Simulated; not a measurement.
# Deformation potentials of Bi2Te2PbS2 (R-3m) by GW

Aim: how the gap of Bi2Te2PbS2 (R-3m) follows strain, by a semilocal functional, a hybrid and G0W0.

Main program and level: unnamed code; a semilocal functional, HSE06 and G0W0, plane waves, PAW.

### Step 1. The structure

Symmetry: R-3m, No. 166, trigonal system. Conventional cell: a = 4.270 Å, b = 4.270 Å, c = 40.413 Å, α = 90.00°, β = 90.00°, γ = 120.00°. Bi has 3 S at 3.02 Å and 3 Te at 3.04 Å nearest. Te has 3 Bi at 3.04 Å nearest. Pb has 6 S at 2.99 Å nearest. Nearest to S lie 3 Pb at 2.99 Å and 3 Bi at 3.02 Å. Farther neighbours and most contacts between anions are not listed.

The start is a cell from the Crystallography Open Database. Spin-orbit coupling is left out unless a step names it.

### Step 2. Unstrained: relaxing the ions

A relaxation at this level of theory: leftover forces would pass straight into the levels.

This step: DFT, PBE, plane waves, PAW; PAW set soft_1.

input.yaml reads:

```yaml
crystal:
  lattice:
    - [2.13505, 1.2326716922, 13.4709566667]
    - [-2.13505, 1.2326716922, 13.4709566667]
    - [0.0, -2.4653433845, 13.4709566667]
  atoms:
    - { symbol: Bi, position: [0.58139, 0.58139, 0.58139] }
    - { symbol: Bi, position: [0.41861, 0.41861, 0.41861] }
    - { symbol: Te, position: [0.87066, 0.87066, 0.87066] }
    - { symbol: Te, position: [0.12934, 0.12934, 0.12934] }
    - { symbol: Pb, position: [0.0, 0.0, 0.0] }
    - { symbol: S, position: [0.29134, 0.29134, 0.29134] }
    - { symbol: S, position: [0.70866, 0.70866, 0.70866] }
kpoints:
  mp_grid: { grid: [6, 6, 6] }
hamiltonian:
  xc: pbe
  pseudopotentials: { kind: paw, paw: { folder: soft_1 } }
scf:
  occupations: { method: fermi_dirac, width: 0.02 }
relax:
  f_tol: 0.01
output:
  write_density: true
  write_potential: true
  elf: true
  volumetric_format: npy
```

The run is started by

```
$ dft run input.yaml --threads 2 --pin off --max-ram 92160MiB --backend cuda --events-out ev --progress --plain --runs-dir out --devices 1 --max-vram 13GiB
```

Numbers of over 12 decimals in the logs are rounded to 6 here.

Output:

```text
basis.fft_grid_basis auto: the FFT boxes are laid along the combinations [[1, -1, 0], [0, 1, 0], [0, -1, 1]] of the cell's own vectors, 4.270, 13.695 and 4.270 Å long. The dense box has 30×96×30 points. Along the cell's own vectors, as sized, it would have 96×96×96, 10.24 times as many. Of the 12 symmetry operations that the crystal satisfies within crystal.symmetry.tolerance (time reversal apart; of a slab, those th [...]
GPUs: using 1 of 1 available (devices: 1).
Engine: dft, x86_64-unknown-linux-gnu
Pseudopotentials: kind: paw
Pseudopotential: Bi, paw, valence charge 15, recommended cutoff 420 eV (normal), soft_1/Bi.paw
Pseudopotential: Te, paw, valence charge 16, recommended cutoff 420 eV (normal), soft_1/Te.paw
Pseudopotential: Pb, paw, valence charge 14, recommended cutoff 420 eV (normal), soft_1/Pb.paw
Pseudopotential: S, paw, valence charge 6, recommended cutoff 420 eV (normal), soft_1/S.paw
Functional definition: PBE
  parameter kappa = 0.804
  parameter beta = 0.066725
  exchange = pbe_x(kappa = kappa, mu = beta*pi^2/3)
  correlation = pbe_c(beta = beta)
device memory: the entry about to start is reckoned to put 2.7 GiB on a device that reports 40.4 GiB free (of which the cap on the GPU budget leaves the run 13.0 GiB)
GPU FFT provider: cuFFT
GPU libraries: cuBLAS 13.8.2, cuFFT 12.4.0, cuSOLVER 12.3.4
Crystal: 7 atoms, lattice volume = 212.718 Å³
Basis set: ecut = 420 eV, 4143 PW (Γ), FFT grids on a1−a2, a2, −a2+a3, exchange–correlation on 60×192×60 points (8 copies of the dense FFT grid, shifted against one another)
Bands: 53, of which v1, the nominal top of the filled ones, is band 44 counted from 1 (43 counted from 0)
Symmetry: 12 space group operations
Space group: R-3m (ITA 166), of the structure as read, at distance tolerance 6.0e-5 Å
k-points: 32 of 216
Non-local potential: Bi, projectors of the file, l = 0: 2, l = 1: 2, l = 2: 2, l = 3: 1
Non-local potential: Te, projectors of the file, l = 0: 2, l = 1: 2, l = 2: 2, l = 3: 1
Non-local potential: Pb, projectors of the file, l = 0: 2, l = 1: 2, l = 2: 2, l = 3: 1
Non-local potential: S, projectors of the file, l = 0: 2, l = 1: 2, l = 2: 1
PAW form: soft (Blöchl's): semilocal exchange-correlation on the pseudo side does not see the compensation charge
PAW one-centre angular grid: Bi, 590 points (default); XC on 64 Gauss nodes
PAW one-centre angular grid: Te, 590 points (default); XC on 64 Gauss nodes
PAW one-centre angular grid: Pb, 590 points (default); XC on 64 Gauss nodes
PAW one-centre angular grid: S, 110 points (default); XC on 64 Gauss nodes
Initial density: superposition of atomic densities (chi_scale 0.1, normalization cell, long waves 71 % of neutral atoms (reshape's long-wave potential 1.71 eV rms, cloud 2.94 Å wide))
[...]
relax step   2: F+E_penalty+E_count = -52474.07055874 eV  Δ(F+E_penalty+E_count) = +1.179e-4 eV  max|allowed force component| = 4.848e-2 eV/Å  Δτ_max = 0.0099 Å  (6 SCF iters, dr2 threshold 1.02e-7 eV, rejected (line search))
[...]
relax step   5: F+E_penalty+E_count = -52474.07094260 eV  Δ(F+E_penalty+E_count) = -2.653e-4 eV  max|allowed force component| = 6.930e-4 eV/Å  Δτ_max = 0.0035 Å  (6 SCF iters, accepted)
device memory: the entry about to start is reckoned to put 3.1 GiB (of the 3.2 GiB reckoned in all, the device holds 0.1 GiB already) on a device that reports 44.9 GiB free (of which the cap on the GPU budget leaves the run 12.9 GiB)
NSCF: frozen V_eff on 32 k-points
[...]
SCF converged after 6 iterations
Free energy (F): -52474.070943 eV
Harris-Foulkes:  -52474.070943 eV  (|F-HF|=3.71e-9)
Internal energy: -52474.070942 eV  (E = F + TS)
E sigma→0 (E₀):  -52474.070942 eV
Entropy (-TS):   -0.000001 eV (-0.000 meV/atom)
Fermi energy:    8.575449 eV
--- Per-component energies (eV) ---
  E_band       = -822.155165
  E_kinetic    = 1348.308251
  E_local      = -7585.514634  (includes V_loc(G=0)·N_el)
  E_nonlocal   = 1322.695820
  E_hartree    = 3260.333362
  E_xc         = -933.116564
  E_vxc        = -770.250533  (∫ρ·V_xc dr)
  E_paw        = -42271.651479  (= ΣΔE_a)
  E_vpaw       = -1658.061495  (= ΣTr[D̂ρ^β])
  E_aug_tail   = 0.000586  (compensation charges beyond the density's cutoff)
  E_ewald      = -7615.126283
  E_smearing   = -0.000001  (= −TS)
  E_closure    = 0.000000  (closes the sum)
  Σ components = -52474.070943   (vs F -52474.070943, Δ=0.00e0)
--- Forces (eV/Å), atoms counted from 1 ---
  atom   1  Bi     0.00000000    -0.00000000     0.00064409
  atom   2  Bi     0.00000000     0.00000000    -0.00064409
  atom   3  Te    -0.00000000    -0.00000000     0.00055877
  atom   4  Te    -0.00000000     0.00000000    -0.00055877
  atom   5  Pb     0.00000000     0.00000000     0.00000000
  atom   6  S     -0.00000000     0.00000000    -0.00069303
  atom   7  S     -0.00000000    -0.00000000     0.00069303
  max |Σ_I F_I| component: 4.63e-18 eV/Å
--- Band table (eV; the first three rows and the last of 32) ---
  k-point 0: bands = [... 40 lower, 7.5325, 7.5447, 7.5447, 7.9715, 9.2265, 9.7050, 9.9976, 9.9976, ... 5 higher]
  k-point 1: bands = [... 40 lower, 7.1639, 7.4617, 7.6368, 8.0646, 9.4035, 10.1415, 10.2072, 10.5916, ... 5 higher]
  k-point 2: bands = [... 40 lower, 6.9523, 7.0717, 7.1532, 7.6262, 9.8600, 10.2976, 10.6141, 11.0068, ... 5 higher]
  k-point 31: bands = [... 40 lower, 7.3696, 7.6034, 7.6034, 8.4055, 8.7454, 9.7833, 9.7833, 9.9534, ... 5 higher]
--- Relaxed structure (5 steps of the walk, 3 accepted, 0 SCFs on fresh bases) ---
  F+E_penalty+E_count = -52474.07094260 eV   max|allowed force component| = 6.930e-4 eV/Å
  atoms:
    - { symbol: Bi, position: [0.581477, 0.581477, 0.581477] }
    - { symbol: Bi, position: [0.418523, 0.418523, 0.418523] }
    - { symbol: Te, position: [0.870597, 0.870597, 0.870597] }
    - { symbol: Te, position: [0.129403, 0.129403, 0.129403] }
    - { symbol: Pb, position: [0, 0, 0] }
    - { symbol: S, position: [0.291416, 0.291416, 0.291416] }
    - { symbol: S, position: [0.708584, 0.708584, 0.708584] }
```

The job ended after 23 s (1 × NVIDIA H100 80GB HBM3 (shared by 6 runs) with 2 threads of AMD EPYC 7R13 (Zen 3), shared host; peak memory 1.1 GiB; 35 s of CPU time).

No atom moved by 0.005 Å in the relaxation.

### Step 3. Unstrained: PBE

input.yaml reads:

```yaml
crystal:
  lattice:
    - [2.13505, 1.2326716922, 13.4709566667]
    - [-2.13505, 1.2326716922, 13.4709566667]
    - [0.0, -2.4653433845, 13.4709566667]
  atoms:
    - { symbol: Bi, position: [0.5814770146, 0.5814770146, 0.5814770146] }
    - { symbol: Bi, position: [0.4185229854, 0.4185229854, 0.4185229854] }
    - { symbol: Te, position: [0.8705969338, 0.8705969338, 0.8705969338] }
    - { symbol: Te, position: [0.1294030662, 0.1294030662, 0.1294030662] }
    - { symbol: Pb, position: [0.0, 0.0, 0.0] }
    - { symbol: S, position: [0.2914158069, 0.2914158069, 0.2914158069] }
    - { symbol: S, position: [0.7085841931, 0.7085841931, 0.7085841931] }
kpoints:
  mp_grid: { grid: [6, 6, 6] }
  band_path:
    path:
      - [0.0, 0.0, 0.0]
      - [0.5, 0.5, 0.5]
      - [0.82775112, 0.17224888, 0.5]
      - [0.5, -0.17224888, 0.17224888]
      - [0.5, 0.0, 0.0]
      - [0.33612444, -0.33612444, 0.0]
      - [0.66387556, 0.0, 0.33612444]
      - [0.5, 0.0, 0.5]
    npoints: 1
hamiltonian:
  xc: pbe
  pseudopotentials: { kind: paw, paw: { folder: soft_1 } }
scf:
  occupations: { method: fermi_dirac, width: 0.02 }
  n_extra_bands: 6
output:
  eigenvalues: true
  forces: true
  stress: true
```

Output:

```text
[...]
GPUs: using 1 of 1 available (devices: 1).
[...]
GPU FFT provider: cuFFT
GPU libraries: cuBLAS 13.8.2, cuFFT 12.4.0, cuSOLVER 12.3.4
Crystal: 7 atoms, lattice volume = 212.718 Å³
Basis set: ecut = 420 eV, 4143 PW (Γ), FFT grids on a1−a3, a2−a3, a3, exchange–correlation on 60×60×192 points (8 copies of the dense FFT grid, shifted against one another)
Bands: 50, of which v1, the nominal top of the filled ones, is band 44 counted from 1 (43 counted from 0)
Symmetry: 12 space group operations
[...]
k-points: 32 of 216
[...]
GPU buffer pool allocated for 86400 grid points (all kernels)
[...]
SCF iter   1: F=—  HF=-52475.866521 eV  |F-HF|=—  |Δ(HF+E_count)|=         —  Δρ=2.56e-2  dr2=1.54e1  ethr=3.10e-3  ⟨swp⟩=8.9  Hψ=6932  notcnv=0
[...]
SCF iter   9: F=-52474.070943 eV  HF=-52474.070943 eV  |F-HF|=2.33e-8  |Δ(HF+E_count)|=   1.19e-7  Δρ=2.04e-6  dr2=1.58e-8  ethr=1.14e-10  ⟨swp⟩=13.2  Hψ=7888  notcnv=0
SCF 1 converged in 9 iterations: F = -52474.070943 eV  dr2 = 1.58e-8
[...]
NSCF: frozen V_eff on 8 k-points
SCF converged after 9 iterations
Free energy (F): -52474.070943 eV
[...]
Internal energy: -52474.070942 eV  (E = F + TS)
E sigma→0 (E₀):  -52474.070942 eV
Entropy (-TS):   -0.000001 eV (-0.000 meV/atom)
Fermi energy:    8.575446 eV
[...]
--- Forces (eV/Å), atoms counted from 1 ---
  atom   1  Bi     0.00000000    -0.00000000     0.00065518
  atom   2  Bi     0.00000000     0.00000000    -0.00065518
  atom   3  Te    -0.00000000    -0.00000000     0.00058284
  atom   4  Te     0.00000000     0.00000000    -0.00058284
  atom   5  Pb     0.00000000     0.00000000     0.00000000
  atom   6  S      0.00000000     0.00000000    -0.00070750
  atom   7  S      0.00000000    -0.00000000     0.00070750
  max |Σ_I F_I| component: 1.16e-18 eV/Å
--- Stress (GPa, compression-positive) ---
        0.870500       0.000000       0.000000
        0.000000       0.870500      -0.000000
        0.000000      -0.000000       1.042222
  P = ⅓ Tr σ = 0.9277 GPa (9.277 kbar)
--- Band table (eV; the first three rows and the last of 32) ---
  k-point 0: bands = [... 40 lower, 7.5325, 7.5447, 7.5447, 7.9715, 9.2265, 9.7050, 9.9976, 9.9976, ... 2 higher]
  k-point 1: bands = [... 40 lower, 7.1639, 7.4617, 7.6368, 8.0646, 9.4035, 10.1415, 10.2072, 10.5916, ... 2 higher]
  k-point 2: bands = [... 40 lower, 6.9523, 7.0717, 7.1532, 7.6262, 9.8600, 10.2976, 10.6141, 11.0068, ... 2 higher]
  k-point 31: bands = [... 40 lower, 7.3696, 7.6034, 7.6034, 8.4055, 8.7454, 9.7833, 9.7833, 9.9534, ... 2 higher]
```

Run time: 8 s. Hardware: 1 × NVIDIA H100 80GB HBM3 (shared by 6 runs) with 2 threads; peak memory 0.97 GiB.

This step gave:

```yaml
pressure: 0.9277 GPa
gap: 0.3399 eV
valence_top_at: T
conduction_bottom_at: T
least_direct_gap: 0.3399 eV
```

The gap is direct, at (0.500, 0.500, 0.500).

### Step 4. Unstrained: G0W0

Now the one-shot GW correction: screening in the RPA, then the self-energy of the levels asked for. This step takes PAW set soft_1 files.

This step: G0W0 on PBE, plane waves, PAW; PAW set soft_1.

input.yaml, the sections that differ from step 3:

```yaml
kpoints:
  mp_grid: { grid: [4, 4, 4] }
scf:
  occupations: { method: fixed }
gw:
  n_empty_bands: 800
  ecut_chi: 140
  qp_bands: [v2, c2]
  qp_kpoints: band_edges
  screening: { model: contour_deformation }
# crystal, hamiltonian: as in step 3
# output: removed
```

Output:

```text
GPUs: using 1 of 1 available (devices: 1).
[...]
GPU FFT provider: cuFFT
GPU libraries: cuBLAS 13.8.2, cuFFT 12.4.0, cuSOLVER 12.3.4
Crystal: 7 atoms, lattice volume = 212.718 Å³
Basis set: ecut = 420 eV, 4143 PW (Γ)
Bands: 53, of which v1, the nominal top of the filled ones, is band 44 counted from 1 (43 counted from 0)
Symmetry: 12 space group operations
[...]
k-points: 13 of 64
[...]
GPU buffer pool allocated for 884736 grid points (all kernels)
[...]
SCF iter   1: F=—  HF=-52475.895299 eV  |F-HF|=—  |Δ(HF+E_count)|=         —  Δρ=2.56e-2  dr2=1.58e1  ethr=3.10e-3  ⟨swp⟩=5.0  Hψ=2345  notcnv=0  defer=50
[...]
SCF iter   9: F=-52474.077656 eV  HF=-52474.077656 eV  |F-HF|=8.36e-8  |Δ(HF+E_count)|=   1.35e-6  Δρ=5.13e-6  dr2=7.49e-8  ethr=1.14e-10  ⟨swp⟩=11.6  Hψ=3718  notcnv=0
SCF 1 converged in 9 iterations: F = -52474.077656 eV  dr2 = 7.49e-8
[...]
G₀W₀ screening: q 1/13
[... further progress lines ...]
[...]
SCF converged after 9 iterations
Free energy (F): -52474.077656 eV
[...]
Internal energy: -52474.077656 eV  (E = F + TS)
E sigma→0 (E₀):  -52474.077656 eV
Fermi energy:    8.404101 eV
[...]
--- Band table (eV; the first three rows and the last of 13) ---
  k-point 0: bands = [... 40 lower, 7.5288, 7.5515, 7.5515, 7.9683, 9.2303, 9.7043, 9.9989, 9.9989, ... 5 higher]
  k-point 1: bands = [... 40 lower, 7.0584, 7.2616, 7.5450, 7.8505, 9.7122, 10.0488, 10.4086, 10.9397, ... 5 higher]
  k-point 2: bands = [... 40 lower, 6.8593, 6.9345, 6.9979, 7.5899, 9.7426, 10.2473, 10.4528, 10.7401, ... 5 higher]
  k-point 12: bands = [... 40 lower, 7.3760, 7.6100, 7.6100, 8.4041, 8.7452, 9.7848, 9.7848, 9.9563, ... 5 higher]
--- G₀W₀: contour deformation, 8 samples at zero and on the imaginary axis and 1 off it, 64 q-points, 800 empty bands' worth ---
  eigenvalues of the whole cell's RPA ε∞ on this k-mesh (on a slab, of 1 + 4πα/V) = 20.2305, 20.2305, 30.0838; static W/v taken at q = 0 is 0.110320
  gw.qp_kpoints: band_edges: 9 of 13 stored k-points solved, in 1 pass; an edge of the gap read off the rows below is read off those points alone
    valence top: of the k-points left out ik 3 came nearest to being solved in a further pass, in band 44 (counted from 1, as in the quasiparticle table): it holds the edge there only if its correction is more favourable than any solved in that band by at least 0.629 eV; those differ by 0.034 eV
    conduction bottom: of the k-points left out ik 9 came nearest to being solved in a further pass, in band 45 (counted from 1, as in the quasiparticle table): it holds the edge there only if its correction is more favourable than any solved in that band by at least 0.798 eV; those differ by 0.085 eV
  `?` marks the rows in doubt; gw_qp.tsv's column doubts and the gw_qp event give each row's grounds
    ik  band        ε_KS         Σx   Σc(E_QP)       V_xc       Z   E_QP_lin       E_QP  E_QP is
     0    43      7.5515   -15.5680     1.1473   -13.9462  0.7520     7.0499     7.0769  root
     0    44      7.9683   -14.0374     0.1425   -13.4903  0.7560     7.5806     7.5636  root
     0    45      9.2303   -10.1342    -3.0061   -12.9950  0.7560     9.0865     9.0851  root
     0    46      9.7043   -10.0366    -3.4256   -13.3921  0.8040     9.6335     9.6341  root
     1    43      7.5450   -15.6022     0.9593   -14.2061  0.7469     7.1072     7.1082  root
     1    44      7.8505   -15.6764     0.7264   -14.5300  0.7473     7.4400     7.4305  root
     1    45      9.7122   -10.1027    -3.2378   -13.2664  0.7673     9.6380     9.6381  root
     1    46     10.0488    -9.7105    -3.3986   -13.0453  0.7656     9.9847     9.9849  root
[...]
7    44      8.1669   -14.2145    -0.1470   -13.9631  0.7630     7.7959     7.7685  root ?
[...]
12    43      7.6100   -15.7595     1.1732   -14.1084  0.7522     7.1053     7.1320  root
    12    44      8.4041   -15.1493    -0.0800   -14.8134  0.7710     8.0014     7.9882  root
    12    45      8.7452    -9.4867    -2.7835   -12.1479  0.7938     8.6225     8.6230  root
    12    46      9.7848    -9.5474    -3.3318   -12.8377  0.7756     9.7433     9.7434  root
```

It took 2.2 min on 1 × NVIDIA H100 80GB HBM3 (shared by 6 runs) with 2 threads; peak memory 3.5 GiB; 3.6 min of CPU time.

Numbers from this step:

* bands summed: 844
* RPA ε∞ on this mesh (eigenvalues): 20.23, 20.23, 30.08
* plane waves in the screening matrix: 793
* q-points in the mesh: 64
* G0W0 gap on the mesh: 0.6348 eV
* k of the valence top: -0.5, -0.5, -0.5
* k of the conduction bottom: -0.5, -0.5, -0.5
* starting gap on the mesh: 0.3411 eV
* Z at the valence top: 0.7710
* Z at the conduction bottom: 0.7938
* least direct G0W0 gap on the computed points: 0.6348 eV

The gap on the mesh goes from 0.34 eV to 0.63 eV, a correction of +0.29 eV. Between the two edge states, bare exchange in place of the xc potential would open the gap by 3.00 eV, and correlation takes back 2.70 eV.

### Step 5. Unstrained: HSE06

The screened hybrid is the usual rung above semilocal functionals: a quarter of exact exchange, cut off beyond a few ångström.

This step: DFT, HSE06, plane waves, PAW; PAW set soft_1.

input.yaml, as its differences from that of step 4:

```diff
@@ -15,4 +15,15 @@
   mp_grid: { grid: [4, 4, 4] }
+  band_path:
+    path:
+      - [0.0, 0.0, 0.0]
+      - [0.5, 0.5, 0.5]
+      - [0.82775112, 0.17224888, 0.5]
+      - [0.5, -0.17224888, 0.17224888]
+      - [0.5, 0.0, 0.0]
+      - [0.33612444, -0.33612444, 0.0]
+      - [0.66387556, 0.0, 0.33612444]
+      - [0.5, 0.0, 0.5]
+    npoints: 1
 hamiltonian:
-  xc: pbe
+  xc: hse06
   pseudopotentials: { kind: paw, paw: { folder: soft_1 } }
@@ -20,7 +31,4 @@
   occupations: { method: fixed }
-gw:
-  n_empty_bands: 800
-  ecut_chi: 140
-  qp_bands: [v2, c2]
-  qp_kpoints: band_edges
-  screening: { model: contour_deformation }
+  n_extra_bands: 6
+output:
+  eigenvalues: true
```

Output:

```text
[...]
GPUs: using 1 of 1 available (devices: 1).
[...]
davidson cushion auto → on  (no smearing: the cushion is to keep the highest requested band from converging to the state above it; pin scf.eigensolver.cushion to override)
[...]
GPU FFT provider: cuFFT
GPU libraries: cuBLAS 13.8.2, cuFFT 12.4.0, cuSOLVER 12.3.4
Crystal: 7 atoms, lattice volume = 212.718 Å³
Basis set: ecut = 420 eV, 4143 PW (Γ), FFT grids on a1−a3, a2−a3, a3
Bands: 50, of which v1, the nominal top of the filled ones, is band 44 counted from 1 (43 counted from 0)
Symmetry: 12 space group operations
[...]
k-points: 13 of 64
[...]
GPU buffer pool allocated for 86400 grid points (all kernels)
[...]
SCF iter   1: F=—  HF=-52475.698183 eV  |F-HF|=—  |Δ(HF+E_count)|=         —  Δρ=2.54e-2  dr2=1.55e1  ethr=1.00e-1  ⟨swp⟩=4.1  Hψ=1790  notcnv=0
[...]
hybrid outer 2: dexx = +1.216e-6 eV, tail = 4.92e-8 eV, Δε = 1.82e-3 eV (about 6.13e-5 eV left of the loop's levels)
[...]
hybrid SCF converged: 2 outer / 12 inner (+12 warm-up), last move |dexx| = 1.22e-6 eV, tail = 4.92e-8 eV
Stability not checked: this state was not tested for a lower state beside it, because the functional holds exact exchange (a hybrid, or Hartree-Fock), whose exchange loop this test does not read (fock_operator; see scf.lower_state_search)
Free energy (F): -52494.445595 eV
Frozen-core exchange: fock
[...]
Internal energy: -52494.445595 eV  (E = F + TS)
E sigma→0 (E₀):  -52494.445595 eV
Fermi energy:    8.124895 eV
[...]
--- Band table (eV; the first three rows and the last of 13) ---
  k-point 0: bands = [... 40 lower, 7.1097, 7.1097, 7.2000, 7.7269, 9.2976, 9.8519, 10.1427, 10.1427, ... 2 higher]
  k-point 1: bands = [... 40 lower, 6.5423, 6.7729, 7.1538, 7.5059, 9.8537, 10.2094, 10.5843, 11.1941, ... 2 higher]
  k-point 2: bands = [... 40 lower, 6.3191, 6.3804, 6.5905, 7.2247, 9.8851, 10.4157, 10.6485, 10.9514, ... 2 higher]
  k-point 12: bands = [... 40 lower, 6.9143, 7.1611, 7.1611, 8.1249, 8.8611, 9.9108, 9.9108, 10.1212, ... 2 higher]
```

Elapsed: 67 s, on 1 × NVIDIA H100 80GB HBM3 (shared by 6 runs) with 2 threads; peak memory 2.1 GiB; 93 s of CPU time.

This step gave:

- gap: 0.7363 eV
- valence top at: T
- conduction bottom at: T
- least direct gap: 0.7363 eV
- exact-exchange fraction: 0.25

The gap stands +0.40 eV against PBE.

(Part 1 of 4 ends here.)

[Paths, hosts, dates, memory and timing lines, banners, echoed tables and standing remarks are left out of the program output.]

[Logs are printed without paths, hosts, clocks, repeated set-up lines and the standing remarks that a program may print on its own settings, such as how far it seeks lower states.]

[Runs of the session that timed out or met a known fault of the program may be left out.]

[Cells called generated may have been cut or substituted from an entry of the Crystallography Open Database or the Materials Project.]

[Hosts, paths, dates, database ids (printed as entryN), source tags and the programs' standing remarks are cut or masked in the printed files.]
